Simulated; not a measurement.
## The vacancy V_Ga in GaN (F-43m) at charge −2

Aim: the structure, spin and electronic states of V_Ga in GaN (F-43m) with charge −2. The model is a cell of 54 host atoms with 1 Ga taken out.

Program: an electronic-structure code. Level of theory: plane-wave PAW DFT, r2SCAN and HSE06; relaxation and single points of a defect supercell at fixed charge in a uniform background. Results are calculated unless marked as measured.

**1. The structure**

The cell holds 53 atoms: 26 Ga and 27 N. Its edges and angles: a = 9.542 Å, b = 9.542 Å, c = 9.542 Å, α = 60.0°, β = 60.0°, γ = 60.0°. It derives from GaN (space group F-43m). Nearest the centre at fractional (0.333, 0.667, 0.667): N34 at 1.95 Å, N30 at 1.95 Å, N18 at 1.95 Å, N35 at 1.95 Å, Ga17 at 3.18 Å, Ga5 at 3.18 Å, Ga13 at 3.18 Å, Ga23 at 3.18 Å. The cell carries charge −2.

Structure file:

```xyz
53
Lattice="0.0000 6.7473 6.7473 6.7473 0.0000 6.7473 6.7473 6.7473 0.0000" Properties=species:S:1:pos:R:3 pbc="T T T"
Ga    0.0000    0.0000    0.0000
N     1.1245    1.1245    1.1245
Ga    2.2491    2.2491    0.0000
N     3.3736    3.3736    1.1245
Ga    4.4982    4.4982    0.0000
N     5.6227    5.6227    1.1245
Ga    2.2491    0.0000    2.2491
N     3.3736    1.1245    3.3736
Ga    4.4981    2.2491    2.2491
N     5.6228    3.3736    3.3736
Ga    6.7473    4.4982    2.2491
N     7.8719    5.6227    3.3736
Ga    4.4982    0.0000    4.4982
N     5.6227    1.1245    5.6227
Ga    6.7473    2.2491    4.4982
N     7.8719    3.3736    5.6227
Ga    8.9964    4.4982    4.4982
N    10.1209    5.6227    5.6227
Ga    0.0000    2.2491    2.2491
N     1.1245    3.3736    3.3736
Ga    2.2491    4.4981    2.2491
N     3.3736    5.6228    3.3736
Ga    4.4982    6.7473    2.2491
N     5.6227    7.8719    3.3736
Ga    2.2491    2.2491    4.4981
N     3.3736    3.3736    5.6228
Ga    4.4981    4.4981    4.4981
N     5.6228    5.6228    5.6228
Ga    6.7473    6.7473    4.4981
N     7.8719    7.8719    5.6228
Ga    4.4982    2.2491    6.7473
N     5.6227    3.3736    7.8719
Ga    6.7473    4.4981    6.7473
N     7.8719    5.6228    7.8719
N    10.1209    7.8719    7.8719
Ga    0.0000    4.4982    4.4982
N     1.1245    5.6227    5.6227
Ga    2.2491    6.7473    4.4982
N     3.3736    7.8719    5.6227
Ga    4.4982    8.9964    4.4982
N     5.6227   10.1209    5.6227
Ga    2.2491    4.4982    6.7473
N     3.3736    5.6227    7.8719
Ga    4.4981    6.7473    6.7473
N     5.6228    7.8719    7.8719
Ga    6.7473    8.9964    6.7473
N     7.8719   10.1209    7.8719
Ga    4.4982    4.4982    8.9964
N     5.6227    5.6227   10.1209
Ga    6.7473    6.7473    8.9964
N     7.8719    7.8719   10.1209
Ga    8.9964    8.9964    8.9964
N    10.1209   10.1209   10.1209
```

Known beforehand: the electronic dielectric constant, 6.00, and the static one, 10.56, computed on the host (DFPT, PBEsol).

The cell's shortest repeat is 9.5 Å.

The total moment is held at 1 μB.

**2. Geometry, r2SCAN**

Random displacements of about 0.05 Å break the site symmetry at the start, so that the relaxation can reach a distorted minimum if there is one. Forces are taken on a 2×2×2 shifted mesh. The cell holds 2 electrons more than the neutral one, with a uniform background that keeps it neutral on the whole. The electron count is odd, so at least one spin is unpaired; this run locks the moment at 1 μB.

A first try with fixed occupations did not converge (111 cycles in all, 12 s). This run has a Fermi–Dirac width of 0.01 eV.

qm2_M1.relax_smeared/input.yaml reads:

```yaml
crystal:
  lattice:
    - [0.0, 2.24909695, 2.24909695]
    - [2.24909695, 0.0, 2.24909695]
    - [2.24909695, 2.24909695, 0.0]
  atoms:
    - { symbol: Ga, position: [0.0, 0.0, 0.0] }
    - { symbol: "N", position: [0.25, 0.25, 0.25] }
  supercell: [3, 3, 3]
  defects: [{ vacancy: 34 }]
total_charge: -2
basis:
  ecutwfc: 500
  xc_grid: 2
hamiltonian:
  xc: r2scan
  pseudopotentials: { kind: paw, paw: { folder: soft_1 } }
kpoints:
  mp_grid: { grid: [2, 2, 2], shift: [0.5, 0.5, 0.5] }
magnetization:
  spin_polarized: true
  initial_magnetization: 1
  spin_locking: { lock_magnetization: hard }
scf:
  occupations: { method: fermi_dirac, width: 0.01 }
  max_iter: 60
output:
  forces: true
  charged_corrections:
    epsilon: 6.0
    static_epsilon: 10.56
    defect_position: [0.333333, 0.666667, 0.666667]
relax:
  f_tol: 0.02
  max_steps: 60
  random_displacement: { amplitude: 0.05, seed: 1284 }
checkpoint:
  write: "../qm2_M1.relax_smeared.run"
  compress: false
  write_wavefunctions: true
  write_every: 100000
```

Command:

```sh
dft run input.yaml --threads 32 --pin off --max-ram 84787MiB --backend cuda --events-out ev --progress --plain --runs-dir out --max-vram 78GiB
```

Numbers of over 12 decimals in the logs are rounded to 6 here.

The program printed:

```text
[... repeated set-up lines and file paths are left out, and long positions are rounded to six places ...]
Warning: This run holds its total moment fixed (magnetization.spin_locking.lock_magnetization: hard) and mixes its density by anderson or broyden (scf.mixing.algorithm, typed or taken by auto). [...]
Engine: dft, aarch64-unknown-linux-gnu
Pseudopotentials: kind: paw
Pseudopotential: Ga, paw, valence charge 13, recommended cutoff 500 eV (meta_gga), soft_1/Ga.paw
Pseudopotential: N, paw, valence charge 5, recommended cutoff 500 eV (meta_gga), soft_1/N.paw
Functional definition: r2SCAN
  parameter k0 = 0.174
  parameter k1 = 0.065
  parameter a1 = 4.9479
  exchange = r2scan_x(k0 = k0, k1 = k1, a1 = a1)
  correlation = r2scan_c
[...]
Crystal: 53 atoms, lattice volume = 614.353 Å³
Basis set: ecut = 500 eV, 15593 PW (Γ), exchange–correlation on 144×144×144 points (8 copies of the dense FFT grid, shifted against one another)
Bands: 291, of which v1, the nominal top of the filled ones, is band 238 counted from 1 (237 counted from 0)
Symmetry: 1 space group operations
k-points: 4 of 8 (time reversal used)
Non-local potential: Ga, projectors of the file, l = 0: 2, l = 1: 2, l = 2: 3, l = 3: 1
Non-local potential: N, projectors of the file, l = 0: 2, l = 1: 2, l = 2: 1
PAW form: soft (Blöchl's): semilocal exchange-correlation on the pseudo side does not see the compensation charge
PAW frozen core: Ga, regenerated for the run's functional (the file was generated under x = pbe(κ = 0.804, μ = 0.219515), c = pbe(β = 0.066725))
PAW frozen core: N, regenerated for the run's functional (the file was generated under x = pbe(κ = 0.804, μ = 0.219515), c = pbe(β = 0.066725))
PAW one-centre angular grid: Ga, 590 points (default); XC on 160 Gauss nodes
PAW one-centre angular grid: N, 302 points (default); XC on 160 Gauss nodes
Initial density: superposition of atomic densities (chi_scale 0.1, normalization cell, long waves kept (reshape's long-wave potential 0.20 eV rms))
Starting moments: Σ|m| = 1 μB on 53 of 53 sites
Initial wavefunctions: pseudopotential atomic-orbital guess
[...]
Functional: x = r2scan, c = r2scan; τ floored in thin density (d = 2e-4 eV/Å³)
SCF iter   1: F=—  HF=-108951.514129 eV  |Δ(HF+E_count)|=         —  Δρ=5.25e-2 (↑5.11e-2 ↓5.25e-2)  dr2=5.89e1  dr2_τ=1.90e0  dr2_m=2.72e-1  M=1.000 μB ∫|m|=1.074 μB  Hψ=7434
preconditioner: auto → Resta (q_TF=auto, 2.614 Å⁻¹)  ε∞=4.5  [insulator: Δε(μ)=0.086 eV  Ē_g=17.332 eV  σ=0.010 eV  W_gap=0.97  n_scr=168 (ndim 8)  ℏωp=32.7 eV  f_vac=0.001  D(μ)=0.75/eV (n_scr^D=0)  ε∞_Penn≈4.5]
spin=Collinear: Resta preconditioning applied to the charge; magnetization (m = ρ↑ − ρ↓) channel mixes plain (no charge-response kernel on spin).
SCF iter   2: F=—  HF=-108943.387498 eV  |Δ(HF+E_count)|=    8.13e0  Δρ=3.31e-2 (↑3.31e-2 ↓3.30e-2)  dr2=2.11e1  dr2_τ=9.12e-2  dr2_m=1.73e-2  M=1.000 μB ∫|m|=1.217 μB  Hψ=4159  κ⁻¹=1.0e0(r=1)
[...]
SCF iter  20: F=-108942.916064 eV  HF=-108942.916065 eV  |Δ(HF+E_count)|=   1.25e-6  Δρ=7.49e-6 (↑3.76e-6 ↓7.49e-6)  dr2=6.44e-7  dr2_τ=7.87e-9  dr2_m=6.49e-8  M=1.000 μB ∫|m|=1.262 μB  Hψ=5975
SCF 1 converged in 20 iterations: F = -108942.916064 eV  dr2 = 6.44e-7
  greatest PAW one-centre occupation: 0.995 electrons in one spin orbital (limit 2), on the Ga atom at site 28 (counted from 0), in its partial waves of l = 2
relax step   1: F+E_penalty+E_count = -108942.91606438 eV  Δ(F+E_penalty+E_count) = +0.000e0 eV  max|allowed force component| = 1.981e0 eV/Å  Δτ_max = 0.0000 Å  (20 SCF iters, dr2 threshold 1.00e-5 eV, accepted)
[...]
Starting moments: Σ|m| = 1 μB on 53 of 53 sites; this step starts from the density that it was given
[...]
SCF 2 converged in 15 iterations: F = -108944.448777 eV  dr2 = 3.65e-6
[...]
SCF 3 converged in 14 iterations: F = -108944.881110 eV  dr2 = 4.86e-6
[...]
SCF 4 converged in 14 iterations: F = -108944.876832 eV  dr2 = 4.82e-7
[...]
SCF 5 converged in 25 iterations: F = -108944.896815 eV  dr2 = 2.47e-8
[...]
SCF 6 converged in 18 iterations: F = -108944.895669 eV  dr2 = 2.27e-9
[...]
SCF 7 converged in 14 iterations: F = -108944.899423 eV  dr2 = 1.35e-8
[...]
SCF 8 converged in 39 iterations: F = -108944.899813 eV  dr2 = 6.20e-8
[...]
SCF 9 converged in 23 iterations: F = -108944.900828 eV  dr2 = 3.29e-7
[...]
SCF 10 converged in 10 iterations: F = -108944.900828 eV  dr2 = 1.54e-9
[...]
SCF 11 converged in 2 iterations: F = -108944.900828 eV  dr2 = 2.01e-9
[...]
NSCF: frozen V_eff on 4 k-points
the band table was solved once a step of the walk had ended and its energy, with any forces and stress, was formed, with the checks that follow a solve (7733 applications of the Hamiltonian). They found nothing against the state; [...]
SCF converged after 2 iterations
Stability not checked: this state was not tested for a lower state beside it, because the mixer in use, unlike msr1, does not test its closes by its own steps (another_mixer; see scf.mixing.algorithm and scf.lower_state_search)
Magnetization: 1.0000 μB (238.0000 up, 237.0000 down)
Absolute magnetization: 1.2422 μB (∫|ρ↑−ρ↓|, with the PAW one-centre terms)
Spin contamination: 0.0095 ħ² per cell (⟨S²⟩ above its minimum at these occupations)
Per-site moments (μB) at R_I (Å): [(1.2162904749709039e-5, 0.801779), (0.00012156, 0.805892), (3.4041442079392605e-5, 0.802094), [... 6 left out ...]
Free energy (F): -108944.900828 eV
Harris-Foulkes:  -108944.900828 eV  (|F-HF|=1.47e-9)
Internal energy: -108944.895883 eV  (E = F + TS)
E sigma→0 (E₀):  -108944.898356 eV
Entropy (-TS):   -0.004945 eV (-0.093 meV/atom)
Fermi energy:    10.031916 (↑ 10.820013, ↓ 10.031916) eV
--- Per-component energies (eV) ---
  E_band       = -586.444514
  E_kinetic    = 6404.223154
  E_local      = -38520.685486  (includes V_loc(G=0)·N_el)
  E_nonlocal   = -1341.674721
  E_hartree    = 24093.910813
  E_xc         = -3088.719900
  E_vxc        = -3750.066739  (∫ρ·V_xc dr)
  E_paw        = -55805.046450  (= ΣΔE_a)
  E_vpaw       = -11771.863721  (= ΣTr[D̂ρ^β])
  E_aug_tail   = 0.000520  (compensation charges beyond the density's cutoff)
  E_vtau       = 205.800515  (kinetic-family band-sum trace: ∫τ·v_τ [+ j·A + Jᵃ·Aᵃ] dr)
  E_ewald      = -40669.125865
  E_core_change = -17.777948  (= ΣΔE_core)
  E_smearing   = -0.004945  (= −TS)
  E_closure    = 0.000000  (closes the sum)
  E_deformation_potential = -35.190855  (in the stress; not in F)
  Σ components = -108944.900828   (vs F -108944.900828, Δ=0.00e0)
--- Forces (eV/Å), atoms counted from 1 ---
  atom   1  Ga    -0.00030481     0.00164989     0.00062782
  atom   2  N      0.00404133    -0.00422909    -0.00329969
  [... 2 atoms left out ...]
  atom   5  Ga    -0.00303855    -0.00127946    -0.01481746
  [... 1 atom left out ...]
  [... 47 more lines of this table ...]
  max |Σ_I F_I| component: 5.84e-3 eV/Å
--- Charged-cell corrections in eV (Makov–Payne, q = -2.000 e, ε = 10.560) ---
  F (periodic)     = -108944.900828  (uncorrected; the corrections below are reported, never added to it)
  E_corr1          = +0.926584  (monopole, q²α_M/2εL)
  F Makov-Payne    = -108943.974244  (F + E_corr1; no measured alignment; for a localised charge, not one spread in a band: unchecked)
  no potential alignment in this run, which stands beside a crystal: run the host's input off dft write-host-input, and read the two finished runs by dft place-levels (neither reads a slab, a wire or a sheet, whose cell leaves a vacuum)
--- Band table (eV; the first three rows and the last of 8) ---
  k-point 0 ↑: bands = ["-7.7417", "-7.2834", "-7.1260", "-7.1057", "-7.1049", "-6.9889", "-6.9873", "-6.9656", "-6.9309", "-6.9295", [... rest cut ...]
  k-point 1 ↑: bands = ["-7.5759", "-7.3915", "-7.2752", "-7.1638", "-7.1046", "-7.0114", "-6.9640", "-6.9493", "-6.9031", "-6.8891", [... rest cut ...]
--- Relaxed structure (10 steps of the walk, 8 accepted, 0 SCFs on fresh bases) ---
  F+E_penalty+E_count = -108944.90082815 eV   max|allowed force component| = 1.478e-2 eV/Å
  atoms:
    - { symbol: Ga, position: [0.001086, -0.000922, -3.793890866317995e-5] }
    - { symbol: N, position: [0.083569, 0.083323, 0.084229] }
    [... 2 atoms left out ...]
    - { symbol: Ga, position: [0.003726, -0.004387, 0.668227] }
    [... 1 atom left out ...]
  [... 47 more lines of this table ...]
```

Run time: 29 s. Hardware: 1 × NVIDIA GB200 with 32 threads of Arm Neoverse V2, shared host; peak memory 3.5 GiB; 2.4 min of CPU time.

Relaxation path:

| step | energy less that of the first step (eV) | largest force component (eV/Å) |
| --- | --- | --- |
| 1 | 0.0000 | 1.9814 |
| 2 | -1.5327 | 0.9406 |
| 3 | -1.9650 | 0.1817 |
| 4 | -1.9608 | 0.2925 |
| 5 | -1.9808 | 0.0695 |
| 6 | -1.9796 | 0.2020 |
| 7 | -1.9834 | 0.0383 |
| 8 | -1.9837 | 0.0731 |
| 9 | -1.9848 | 0.0145 |
| 10 | -1.9848 | 0.0148 |

Relaxation steps 4, 6 were tried and not accepted.

The atoms that moved most (Å, from the sites as typed, ahead of the random displacement, the mean shift of all atoms taken out):

| atom | dx | dy | dz | length |
| --- | --- | --- | --- | --- |
| N18 | 0.082 | -0.087 | -0.087 | 0.148 |
| N30 | -0.084 | 0.080 | -0.084 | 0.144 |
| N34 | -0.084 | -0.083 | 0.078 | 0.142 |
| N35 | 0.051 | 0.050 | 0.050 | 0.087 |
| Ga52 | 0.032 | -0.041 | -0.041 | 0.066 |
| Ga31 | -0.041 | -0.040 | 0.033 | 0.066 |
| Ga23 | -0.041 | 0.032 | -0.040 | 0.066 |
| Ga21 | -0.008 | 0.032 | -0.025 | 0.041 |

The largest force component ends at 0.0148 eV/Å, within the tolerance of 0.02 eV/Å. The energy fell by 1.98 eV, counted from the randomly displaced start.

The atoms nearest to the centre after the run:

| atom | distance (Å) |
| --- | --- |
| N35 | 2.041 |
| N34 | 2.083 |
| N30 | 2.092 |
| N18 | 2.095 |
| Ga52 | 3.127 |
| Ga23 | 3.127 |
| Ga31 | 3.131 |
| Ga21 | 3.136 |
| Ga50 | 3.137 |
| Ga46 | 3.142 |
| Ga5 | 3.142 |
| Ga33 | 3.146 |
| Ga25 | 3.147 |
| Ga13 | 3.147 |
| Ga29 | 3.150 |
| Ga17 | 3.152 |

**3. Single point**

This run also reports how far each state near the gap is spread, and the spin density at the nuclei.

qm2_M1.semi/input.yaml reads:

```yaml
crystal:
  checkpoint: "../qm2_M1.relax_smeared.run"
  host: checkpoint
total_charge: -2
basis:
  ecutwfc: 500
  xc_grid: 2
hamiltonian:
  xc: r2scan
  pseudopotentials: { kind: paw, paw: { folder: soft_1 } }
kpoints:
  mp_grid: { grid: [2, 2, 2], shift: [0.5, 0.5, 0.5] }
magnetization:
  spin_polarized: true
  initial_magnetization: 1
  spin_locking: { lock_magnetization: hard }
scf:
  occupations: { method: fermi_dirac, width: 0.01 }
  max_iter: 60
output:
  forces: true
  charged_corrections:
    epsilon: 6.0
    static_epsilon: 10.56
    defect_position: [0.333333, 0.666667, 0.666667]
  eigenvalues: true
  eigenstates: { localisation: true }
  efg: {}
checkpoint:
  read: "../qm2_M1.relax_smeared.run"
  write: "../qm2_M1.semi.run"
  compress: false
  write_wavefunctions: false
  write_every: 100000
```

The program printed:

```text
[...]
crystal.checkpoint: the structure is that of <dir>, a `relax` run, at its step 10: its result, under r2scan at a charge of -2 e; 53 atoms read, 0 with a starting moment; crystal.structure_sha256 for this input is
[...]
device memory: the entry about to start is reckoned to put 18.3 GiB on a device that reports 151.4 GiB free (of which the cap on the GPU budget leaves the run 78.0 GiB)
GPU FFT provider: cuFFT
GPU libraries: cuBLAS 13.8.1, cuFFT 12.4.0, cuSOLVER 12.3.2
GPU matrix products: emulated (plane waves: as basis.precision tells), large ones in fixed point in workspaces of 1.00 GiB
Crystal: 53 atoms, lattice volume = 614.353 Å³
Basis set: ecut = 500 eV, 15593 PW (Γ), exchange–correlation on 144×144×144 points (8 copies of the dense FFT grid, shifted against one another)
Bands: 291, of which v1, the nominal top of the filled ones, is band 238 counted from 1 (237 counted from 0)
Symmetry: 1 space group operations
[...]
k-points: 4 of 8 (time reversal used)
[...]
Stability of the state it starts from, as read at its close in the collinear treatment: not read, because the mixer in use, unlike msr1, does not test its closes by its own steps (another_mixer); its run was given moments
[...]
GPU buffer pool allocated for 373248 grid points (all kernels)
GPU transforms: local potential and band sums: pruned to the plane-wave sphere, on 72×72×72
[...]
SCF iter   1: F=—  HF=-108944.900828 eV  |Δ(HF+E_count)|=         —  Δρ=3.10e-7 (↑1.11e-7 ↓3.10e-7)  dr2=2.01e-9  dr2_τ=8.50e-12  dr2_m=8.02e-11  M=1.000 μB ∫|m|=1.242 μB  Hψ=5742
[...]
SCF iter   2: F=-108944.900828 eV  HF=-108944.900828 eV  |Δ(HF+E_count)|=  1.75e-10  Δρ=1.29e-7 (↑1.29e-7 ↓9.34e-8)  dr2=3.97e-10  dr2_τ=7.61e-12  dr2_m=1.57e-11  M=1.000 μB ∫|m|=1.242 μB  Hψ=4068
SCF 1 converged in 2 iterations: F = -108944.900828 eV  dr2 = 3.97e-10
[...]
this state was not tested for a lower state beside it, because the mixer in use, unlike msr1, does not test its closes by its own steps (another_mixer; see scf.mixing.algorithm and scf.lower_state_search)
SCF converged after 2 iterations
Magnetization: 1.0000 μB (238.0000 up, 237.0000 down)
Absolute magnetization: 1.2422 μB (∫|ρ↑−ρ↓|, with the PAW one-centre terms)
[...]
Per-site moments (μB) at R_I (Å): [(1.2163844150424858e-5, 0.801779), (0.000121559, 0.805892), (3.404140408591902e-5, 0.802094), [... 6 left out ...]
Free energy (F): -108944.900828 eV
[...]
Internal energy: -108944.895883 eV  (E = F + TS)
E sigma→0 (E₀):  -108944.898356 eV
Entropy (-TS):   -0.004945 eV (-0.093 meV/atom)
Fermi energy:    10.031917 (↑ 10.820014, ↓ 10.031917) eV
[...]
--- Forces (eV/Å), atoms counted from 1 ---
  atom   1  Ga    -0.00030578     0.00165101     0.00062847
  atom   2  N      0.00404125    -0.00422916    -0.00329950
  [... 4 atoms left out ...]
  [... 47 more lines of this table ...]
  max |Σ_I F_I| component: 5.83e-3 eV/Å
--- PAW observables at the nuclei: V_zz in 10²¹ V/m², potentials from the cell's mean, atoms counted from 1 ---
  [...]
--- Charged-cell corrections in eV (Makov–Payne, q = -2.000 e, ε = 6.000 of the electrons, 10.560 with the ions) ---
[...]
E_corr1          = +1.630788  (monopole, q²α_M/2εL)
  F Makov-Payne    = n/a  (the rows are of the electrons' constant alone; dft place-levels tells what screens the charge)
[...]
--- Band table (eV; the first three rows and the last of 8) ---
[...]
```

The job ended after 5.3 s (1 × NVIDIA GB200 with 32 threads; peak memory 2.9 GiB).

States next to the filling edge at the first k-point, on the run's own zero (eigenstates.tsv). The participation number counts the atoms that a state is spread over, of 53; bands count from 0.

| spin | band | energy (eV) | occupation | participation | largest share on | share |
| --- | --- | --- | --- | --- | --- | --- |
| down | 230 | 8.348 | 1.00 | 8.7 | N34 | 0.17 |
| down | 231 | 8.472 | 1.00 | 26.2 | N35 | 0.10 |
| down | 232 | 8.472 | 1.00 | 26.1 | N35 | 0.10 |
| down | 233 | 8.812 | 1.00 | 26.9 | N35 | 0.09 |
| down | 234 | 8.812 | 1.00 | 27.0 | N35 | 0.09 |
| down | 235 | 9.752 | 1.00 | 3.3 | N35 | 0.54 |
| down | 236 | 10.080 | 0.01 | 4.1 | N34 | 0.37 |
| down | 237 | 10.089 | 0.00 | 4.1 | N18 | 0.45 |
| down | 238 | 11.907 | 0.00 | 51.1 | N2 | 0.03 |
| down | 239 | 13.608 | 0.00 | 49.9 | Ga36 | 0.03 |
| down | 240 | 13.687 | 0.00 | 45.4 | Ga38 | 0.03 |
| up | 232 | 8.425 | 1.00 | 26.2 | N35 | 0.09 |
| up | 233 | 8.736 | 1.00 | 24.5 | N35 | 0.08 |
| up | 234 | 8.743 | 1.00 | 24.6 | N35 | 0.08 |
| up | 235 | 9.286 | 1.00 | 6.6 | N18 | 0.34 |
| up | 236 | 9.325 | 1.00 | 6.1 | N34 | 0.29 |
| up | 237 | 9.629 | 1.00 | 2.6 | N35 | 0.61 |
| up | 238 | 11.884 | 0.00 | 51.2 | N2 | 0.02 |
| up | 239 | 13.597 | 0.00 | 50.1 | Ga36 | 0.03 |
| up | 240 | 13.683 | 0.00 | 45.3 | Ga38 | 0.03 |
| up | 241 | 13.688 | 0.00 | 48.3 | Ga7 | 0.03 |
| up | 242 | 13.688 | 0.00 | 48.2 | Ga1 | 0.03 |

The largest moments in the atoms' spheres: N18 0.23, N30 0.21, N34 0.21, N41 0.04, N49 0.04, N20 0.04 μB.

(Part 1 of 2 ends here.)

[Logs are printed without paths, hosts, clocks, repeated set-up lines and the standing remarks that a program may print on its own settings, such as how far it seeks lower states.]

[Hosts, paths, dates, database ids (printed as entryN), source tags and the programs' standing remarks are cut or masked in the printed files.]

[A defect's name tells the site on which it was built; relaxed atoms can leave that site.]

[For some hosts the program warned that the k-mesh of the response run may be too coarse for force constants and the static dielectric constant; such warnings are not shown here.]
